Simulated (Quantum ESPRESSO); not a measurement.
# Collinear magnetic orders of KFeF3 with Quantum ESPRESSO, part 2 of 3

Aim: find out which collinear order of KFeF3 costs least.

Quantum ESPRESSO 7.5; PBE with U = 4.5 eV on Fe d (ortho-atomic projectors); plane waves with GBRV 1.5 PBE potentials, no spin-orbit coupling.

So far, absolute magnetization (μB): step 2 (run 1 (ferro +)) 4.03.

## (3) Run 2 (antiferro q=(1/2,1/2,1/2) +−)

The cell is doubled to 10 atoms to hold this order. The wavevector q is in fractions of the reciprocal vectors of the crystal's primitive cell, as the cells of these inputs are built from it; moments change sign between cells as cos(2π q·R).

Contents of pw.in:

```
&CONTROL
  calculation = 'scf'
  prefix = 'pwscf'
  outdir = './tmp'
  pseudo_dir = './pseudo'
  disk_io = 'nowf'
/
&SYSTEM
  ibrav = 0
  celldm(1) = 8
  nat = 10
  ntyp = 4
  ecutwfc = 40
  ecutrho = 280
  nbnd = 60
  occupations = 'smearing'
  smearing = 'fd'
  degauss = 0.00367493
  nspin = 2
  starting_magnetization(1) = 0
  starting_magnetization(2) = 0.25
  starting_magnetization(3) = -0.25
  starting_magnetization(4) = 0
/
&ELECTRONS
  conv_thr = 2d-08
  electron_maxstep = 150
  mixing_beta = 0.3
/
ATOMIC_SPECIES
K      39.0983 k_pbe_v1.4.uspp.F.UPF
Fe1    55.8450 fe_pbe_v1.5.uspp.F.UPF
Fe2    55.8450 fe_pbe_v1.5.uspp.F.UPF
F      18.9984 f_pbe_v1.4.uspp.F.UPF
CELL_PARAMETERS alat
   1.9463234220583    0.0000000000000    0.0000000000000
   0.9731617110292    0.9731617110292    0.0000000000000
   0.9731617110292    0.0000000000000    0.9731617110292
ATOMIC_POSITIONS crystal
K       0.7500000000    0.5000000000    0.5000000000
K       0.2500000000    0.5000000000    0.5000000000
Fe1     0.0000000000    0.0000000000    0.0000000000
Fe2     0.5000000000    0.0000000000    0.0000000000
F       0.2500000000    0.0000000000    0.0000000000
F       0.7500000000    0.0000000000    0.0000000000
F       0.7500000000    0.5000000000    0.0000000000
F       0.2500000000    0.5000000000    0.0000000000
F       0.7500000000    0.0000000000    0.5000000000
F       0.2500000000    0.0000000000    0.5000000000
K_POINTS automatic
3 6 6 0 0 0
HUBBARD {ortho-atomic}
U Fe1-3d 4.5000
U Fe2-3d 4.5000
```

Run with:

```console
OMP_NUM_THREADS=1 mpirun -n 4 pw.x -nk 4 -in pw.in > pw.out
```

What it wrote:

```text
[banner, memory and clock lines left out]
Program PWSCF v.7.5 starts

     Message from routine setup:
     using ibrav=0 with symmetry is DISCOURAGED, use correct ibrav instead

     bravais-lattice index     =            0
     lattice parameter (alat)  =       8.0000  a.u.
     unit-cell volume          =     943.7457 (a.u.)^3
     number of atoms/cell      =           10
     number of atomic types    =            4
     number of electrons       =        92.00
     number of Kohn-Sham states=           60
     kinetic-energy cutoff     =      40.0000  Ry
     charge density cutoff     =     280.0000  Ry
     scf convergence threshold =      2.0E-08
     mixing beta               =       0.3000
     number of iterations used =            8  plain     mixing
     Exchange-correlation=  SLA  PW   PBX  PBC
                           (   1   4   3   4   0   0   0)
     Hubbard projectors: ortho-atomic
     Hubbard parameters of DFT+U (Dudarev formulation) in eV:
     U(Fe1-3d) =  4.5000
     U(Fe2-3d) =  4.5000

     Internal variables: lda_plus_u =T, lda_plus_u_kind = 0

     Internal variables: orbital_resolved =F, hub_pot_fix =F, apply_U = F

     celldm(1)=   8.000000  celldm(2)=   0.000000  celldm(3)=   0.000000
     celldm(4)=   0.000000  celldm(5)=   0.000000  celldm(6)=   0.000000

     crystal axes: (cart. coord. in units of alat)
               a(1) = (   1.946323   0.000000   0.000000 )
               a(2) = (   0.973162   0.973162   0.000000 )
               a(3) = (   0.973162   0.000000   0.973162 )

     reciprocal axes: (cart. coord. in units 2 pi/alat)
               b(1) = (  0.513789 -0.513789 -0.513789 )
               b(2) = (  0.000000  1.027578  0.000000 )
               b(3) = (  0.000000  0.000000  1.027578 )

     PseudoPot. # 1 for K  read from file:
     k_pbe_v1.4.uspp.F.UPF
     Pseudo is Ultrasoft + core correction, Zval =  9.0

     PseudoPot. # 2 for Fe read from file:
     fe_pbe_v1.5.uspp.F.UPF
     Pseudo is Ultrasoft + core correction, Zval = 16.0

     PseudoPot. # 3 for Fe read from file:
     fe_pbe_v1.5.uspp.F.UPF
     Pseudo is Ultrasoft + core correction, Zval = 16.0

     PseudoPot. # 4 for F  read from file:
     f_pbe_v1.4.uspp.F.UPF
     Pseudo is Ultrasoft, Zval =  7.0

     atomic species   valence    mass     pseudopotential
     K                 9.00    39.09830     K ( 1.00)
     Fe1              16.00    55.84500     Fe( 1.00)
     Fe2              16.00    55.84500     Fe( 1.00)
     F                 7.00    18.99840     F ( 1.00)

     Starting magnetic structure
     atomic species   magnetization
     K               0.000
     Fe1             0.250
     Fe2            -0.250
     F               0.000

     48 Sym. Ops., with inversion, found

   Cartesian axes

     site n.     atom                  positions (alat units)
         1        K      tau(   1) = (   2.4329043   0.4865809   0.4865809  )
         2        K      tau(   2) = (   1.4597426   0.4865809   0.4865809  )
         3        Fe1    tau(   3) = (   0.0000000   0.0000000   0.0000000  )
         4        Fe2    tau(   4) = (   0.9731617   0.0000000   0.0000000  )
         5        F      tau(   5) = (   0.4865809   0.0000000   0.0000000  )
         6        F      tau(   6) = (   1.4597426   0.0000000   0.0000000  )
         7        F      tau(   7) = (   1.9463234   0.4865809   0.0000000  )
         8        F      tau(   8) = (   0.9731617   0.4865809   0.0000000  )
         9        F      tau(   9) = (   1.9463234   0.0000000   0.4865809  )
        10        F      tau(  10) = (   0.9731617   0.0000000   0.4865809  )

     number of k points=    10  Fermi-Dirac smearing, width (Ry)=  0.0037
                       cart. coord. in units 2pi/alat
        k(    1) = (   0.0000000   0.0000000   0.0000000), wk =   0.0092593
        k(    2) = (   0.0000000   0.0000000   0.1712631), wk =   0.0555556
        k(    3) = (   0.0000000   0.0000000   0.3425261), wk =   0.0555556
        k(    4) = (   0.0000000   0.0000000  -0.5137892), wk =   0.0277778
        k(    5) = (   0.0000000   0.1712631   0.1712631), wk =   0.1111111
        [... 5 further k-points ...]

     Dense  grid:    74825 G-vectors     FFT dimensions: (  90,  60,  60)

     Smooth grid:    32311 G-vectors     FFT dimensions: (  64,  45,  45)

     Check: negative core charge=   -0.000021
     Generating pointlists ...
     new r_m :   0.2839 (alat units)  2.2708 (a.u.) for type    1
     new r_m :   0.2007 (alat units)  1.6057 (a.u.) for type    2
     new r_m :   0.2007 (alat units)  1.6057 (a.u.) for type    3
     new r_m :   0.2007 (alat units)  1.6057 (a.u.) for type    4

     Initial potential from superposition of free atoms

     starting charge      88.9932, renormalised to      92.0000

     STARTING HUBBARD OCCUPATIONS:

     =================== HUBBARD OCCUPATIONS ===================
     ------------------------ ATOM    3 ------------------------
     Tr[ns(  3)] (up, down, total) =   5.00000  0.00000  5.00000
     Atomic magnetic moment for atom   3 =   5.00000
     [... lines left out ...]
     ------------------------ ATOM    4 ------------------------
     Tr[ns(  4)] (up, down, total) =   0.00000  5.00000  5.00000
     Atomic magnetic moment for atom   4 =  -5.00000
     [... lines left out ...]
     Number of occupied Hubbard levels =   10.0000

     Atomic wfc used for Hubbard projectors are orthogonalized

     Starting wfcs are   66 randomized atomic wfcs

     Self-consistent Calculation

     iteration #  1     ecut=    40.00 Ry     beta= 0.30
     Davidson diagonalization with overlap
     ethr =  1.00E-02,  avg # of iterations =  6.5

     =================== HUBBARD OCCUPATIONS ===================
     ------------------------ ATOM    3 ------------------------
     Tr[ns(  3)] (up, down, total) =   4.95964  0.98289  5.94253
     Atomic magnetic moment for atom   3 =   3.97675
     [... lines left out ...]
     ------------------------ ATOM    4 ------------------------
     Tr[ns(  4)] (up, down, total) =   0.97176  4.95952  5.93128
     Atomic magnetic moment for atom   4 =  -3.98776
     [... lines left out ...]
     Number of occupied Hubbard levels =   11.8738

     Threshold (ethr) on eigenvalues was too large:
     Diagonalizing with lowered threshold

     Davidson diagonalization with overlap
     ethr =  3.58E-04,  avg # of iterations =  5.3

     total energy              =    -906.74677091 Ry
     estimated scf accuracy    <       0.35320166 Ry

     total magnetization       =    -0.00 Bohr mag/cell
     absolute magnetization    =     8.07 Bohr mag/cell

     iteration #  2     ecut=    40.00 Ry     beta= 0.30
     Davidson diagonalization with overlap
     ethr =  3.84E-04,  avg # of iterations =  2.5

     total energy              =    -906.80709662 Ry
     estimated scf accuracy    <       0.11723546 Ry

     total magnetization       =    -0.14 Bohr mag/cell
     absolute magnetization    =     7.62 Bohr mag/cell

     [... further iterations left out ...]

     iteration # 16     ecut=    40.00 Ry     beta= 0.30
     Davidson diagonalization with overlap
     ethr =  9.44E-11,  avg # of iterations =  3.4

     total energy              =    -906.81815291 Ry
     estimated scf accuracy    <       0.00000020 Ry

     total magnetization       =    -0.00 Bohr mag/cell
     absolute magnetization    =     7.70 Bohr mag/cell

     iteration # 17     ecut=    40.00 Ry     beta= 0.30
     Davidson diagonalization with overlap
     ethr =  9.44E-11,  avg # of iterations =  1.6

     Magnetic moment per site  (integrated on atomic sphere of radius R)
     atom   1 (R=0.284)  charge=  7.6843  magn=  0.0000
     atom   2 (R=0.284)  charge=  7.6843  magn=  0.0000
     atom   3 (R=0.201)  charge= 13.3375  magn=  3.4675
     atom   4 (R=0.201)  charge= 13.3377  magn= -3.4673
     atom   5 (R=0.201)  charge=  6.6319  magn=  0.0000
     atom   6 (R=0.201)  charge=  6.6319  magn=  0.0000
     atom   7 (R=0.201)  charge=  6.6319  magn=  0.0000
     atom   8 (R=0.201)  charge=  6.6319  magn=  0.0000
     atom   9 (R=0.201)  charge=  6.6319  magn=  0.0000
     atom  10 (R=0.201)  charge=  6.6319  magn=  0.0000

     End of self-consistent calculation

     =================== HUBBARD OCCUPATIONS ===================
     ------------------------ ATOM    3 ------------------------
     Tr[ns(  3)] (up, down, total) =   4.96514  1.17993  6.14507
     Atomic magnetic moment for atom   3 =   3.78521
     [... lines left out ...]
     ------------------------ ATOM    4 ------------------------
     Tr[ns(  4)] (up, down, total) =   1.18015  4.96514  6.14528
     Atomic magnetic moment for atom   4 =  -3.78499
     [... lines left out ...]
     Number of occupied Hubbard levels =   12.2904

     [... lines left out ...]
     the Fermi energy is     8.8338 ev

!    total energy              =    -906.81815291 Ry
     estimated scf accuracy    <       0.00000001 Ry
     smearing contrib. (-TS)   =      -0.01383417 Ry
     internal energy E=F+TS    =    -906.80431874 Ry

     The total energy is F=E-TS. E is the sum of the following terms:
     one-electron contribution =    -574.42186046 Ry
     hartree contribution      =     329.93498666 Ry
     xc contribution           =    -133.36099035 Ry
     ewald contribution        =    -529.23642962 Ry
     Hubbard energy            =       0.27997502 Ry

     total magnetization       =     0.00 Bohr mag/cell
     absolute magnetization    =     7.70 Bohr mag/cell

     convergence has been achieved in  17 iterations
```

It took 32 s on 4 MPI ranks of AMD EPYC 9R45, shared host; peak memory 0.86 GiB; 2.1 min of CPU time.

Spin moment in the atom's sphere by atom:

```
atom  spin moment in the atom's sphere (μB)
  K1                                   0.00
  K2                                   0.00
 Fe3                                   3.47
 Fe4                                  -3.47
  F5                                   0.00
  F6                                   0.00
  F7                                   0.00
  F8                                   0.00
  F9                                   0.00
 F10                                   0.00
```

Read from the output:

| Property | Result |
| --- | --- |
| smearing term TS | 0.1882 eV |
| magnetization | 0 μB |
| absolute magnetization | 7.701 μB |
| final state | antiferromagnetic |

Spin density in the ac plane at fractional y = 0.000, with atoms of Fe and F within 0.2 Å of it.

Ten even steps from '_' (-7.5 e/Å³) to '@' (7.0 e/Å³), each cell a mean:
```
@@%%++++++++++++++++==::__--==++++++++++++++**
**##++++++++++++++++++==----==++++++++++++++++
++++++++++++++++++++++++======++++++++++++++++
++++++++++++++++++++++++++++++++++++++++++++++
++++++++++++++++++++++++++++++++++++++++++++++
++++++++++++++++++++++++++++++++++++++++++++++
++++++++++++++++++++++++++++++++++++++++++++++
++++++++++++++++++++++++++++++++++++++++++++++
++++++++++++++++++++++++++++++++++++++++++++++
++++++++++++++++++++++++++++++++++++++++++++++
++++++++++++++++++++++++++++++++++++++++++++++
++++++++++++++++++++++++++++++++++++++++++++++
++++++++++++++++++==++++++++++++++++++++++++++
++++++++++++++++========++++++++++++++++++**++
**++++++++++++++++==::::==++++++++++++++++**%%
@@**++++++++++++++==::__..==++++++++++++++**@@
```
Columns run along a (8.2 Å), rows up along c (5.8 Å). Atoms in or near the plane, at fractional coordinates: Fe at (0.00, 0.00), Fe at (0.50, 0.00), F at (0.25, 0.00), F at (0.75, 0.00), F at (0.75, 0.50), F at (0.25, 0.50).

Valence density in the ac plane at fractional y = 0.000, with atoms of Fe and F within 0.2 Å of it. It is the smooth field of the valence electrons, not physical close to the nuclei.

Ten even steps from '_' (0 e/Å³) to '@' (22 e/Å³), each cell a mean:
```
@@%%..____::==::____..##@@==____..--==..____--
::==..______....______..----________....______
______________________________________________
______________________________________________
______________________________________________
________..____________________________________
________::--..________________..--::__________
________..++==..________________--++::________
__________::==::________________..--==..______
____________....____________________....______
______________________________________________
______________________________________________
______________________________________________
________..________....____________________....
--______::--..____::##**..____..--::______==%%
@@--____..++==..____**@@##..____--++::____::@@
```
Columns run along a (8.2 Å), rows up along c (5.8 Å). Atoms in or near the plane, at fractional coordinates: Fe at (0.00, 0.00), Fe at (0.50, 0.00), F at (0.25, 0.00), F at (0.75, 0.00), F at (0.75, 0.50), F at (0.25, 0.50).

## (4) Run 3 (antiferro q=(0,1/2,1/2) +−)

The cell is doubled to 10 atoms to hold this order.

Contents of pw.in:

```
&CONTROL
  calculation = 'scf'
  prefix = 'pwscf'
  outdir = './tmp'
  pseudo_dir = './pseudo'
  disk_io = 'nowf'
/
&SYSTEM
  ibrav = 0
  celldm(1) = 8
  nat = 10
  ntyp = 4
  ecutwfc = 40
  ecutrho = 280
  nbnd = 60
  occupations = 'smearing'
  smearing = 'fd'
  degauss = 0.00367493
  nspin = 2
  starting_magnetization(1) = 0
  starting_magnetization(2) = 0.25
  starting_magnetization(3) = -0.25
  starting_magnetization(4) = 0
/
&ELECTRONS
  conv_thr = 2d-08
  electron_maxstep = 150
  mixing_beta = 0.3
/
ATOMIC_SPECIES
K      39.0983 k_pbe_v1.4.uspp.F.UPF
Fe1    55.8450 fe_pbe_v1.5.uspp.F.UPF
Fe2    55.8450 fe_pbe_v1.5.uspp.F.UPF
F      18.9984 f_pbe_v1.4.uspp.F.UPF
CELL_PARAMETERS alat
   0.9731617110292    0.0000000000000    0.0000000000000
   0.0000000000000    1.9463234220583    0.0000000000000
   0.0000000000000    0.9731617110292    0.9731617110292
ATOMIC_POSITIONS crystal
K       0.5000000000    0.0000000000    0.5000000000
K       0.5000000000    0.5000000000    0.5000000000
Fe1     0.0000000000    0.0000000000    0.0000000000
Fe2     0.0000000000    0.5000000000    0.0000000000
F       0.5000000000    0.0000000000    0.0000000000
F       0.5000000000    0.5000000000    0.0000000000
F       0.0000000000    0.2500000000    0.0000000000
F       0.0000000000    0.7500000000    0.0000000000
F       0.0000000000    0.7500000000    0.5000000000
F       0.0000000000    0.2500000000    0.5000000000
K_POINTS automatic
6 3 6 0 0 0
HUBBARD {ortho-atomic}
U Fe1-3d 4.5000
U Fe2-3d 4.5000
```

What it wrote:

```text
     [... lines left out ...]
Program PWSCF v.7.5 starts
     [... lines left out ...]
     number of atoms/cell      =           10
     [... lines left out ...]
     number of electrons       =        92.00
     number of Kohn-Sham states=           60
     kinetic-energy cutoff     =      40.0000  Ry
     charge density cutoff     =     280.0000  Ry
     scf convergence threshold =      2.0E-08
     [... lines left out ...]
     16 Sym. Ops., with inversion, found
     [... lines left out ...]
     number of k points=    24  Fermi-Dirac smearing, width (Ry)=  0.0037
     [... lines left out ...]
     iteration # 15     ecut=    40.00 Ry     beta= 0.30
     [... lines left out ...]
     Magnetic moment per site  (integrated on atomic sphere of radius R)
     atom   1 (R=0.284)  charge=  7.6840  magn=  0.0000
     atom   2 (R=0.284)  charge=  7.6840  magn= -0.0000
     atom   3 (R=0.201)  charge= 13.3370  magn=  3.4734
     atom   4 (R=0.201)  charge= 13.3370  magn= -3.4734
     atom   5 (R=0.201)  charge=  6.6256  magn=  0.0712
     atom   6 (R=0.201)  charge=  6.6256  magn= -0.0712
     atom   7 (R=0.201)  charge=  6.6344  magn= -0.0000
     atom   8 (R=0.201)  charge=  6.6344  magn= -0.0000
     atom   9 (R=0.201)  charge=  6.6345  magn= -0.0000
     atom  10 (R=0.201)  charge=  6.6345  magn= -0.0000
     [... lines left out ...]
     Tr[ns(  3)] (up, down, total) =   4.96623  1.18110  6.14734
     [... lines left out ...]
     Tr[ns(  4)] (up, down, total) =   1.18117  4.96624  6.14740
     [... lines left out ...]
     the Fermi energy is     8.1188 ev
!    total energy              =    -906.87911032 Ry
     estimated scf accuracy    <          4.1E-09 Ry
     smearing contrib. (-TS)   =      -0.00391944 Ry
     [... lines left out ...]
     total magnetization       =     0.00 Bohr mag/cell
     absolute magnetization    =     7.82 Bohr mag/cell
     convergence has been achieved in  15 iterations
```

Elapsed: 51 s, on 4 MPI ranks; peak memory 0.91 GiB; 3.4 min of CPU time.

Spin moment in the atom's sphere by atom:

```
atom  spin moment in the atom's sphere (μB)
  K1                                   0.00
  K2                                   0.00
 Fe3                                   3.47
 Fe4                                  -3.47
  F5                                   0.07
  F6                                  -0.07
  F7                                   0.00
  F8                                   0.00
  F9                                   0.00
 F10                                   0.00
```

Read from the output:

```
smearing term TS       : 0.05333 eV
magnetization          : 0 μB
absolute magnetization : 7.823 μB
final state            : antiferromagnetic
```

(Continued in part 3 of 3.)

[Logs and program files are shortened in this print: banners, set-up blocks, solver, clock and traceback lines can be left out without a mark of their own.]

[Logs are printed without paths, hosts, clocks, repeated set-up lines and the standing remarks that a program may print on its own settings, such as how far it seeks lower states.]

[Hosts, paths, dates, database ids (printed as entryN), source tags and the programs' standing remarks are cut or masked in the printed files.]

[Where a cell is said to come from a database of computed structures, the database is the Materials Project.]
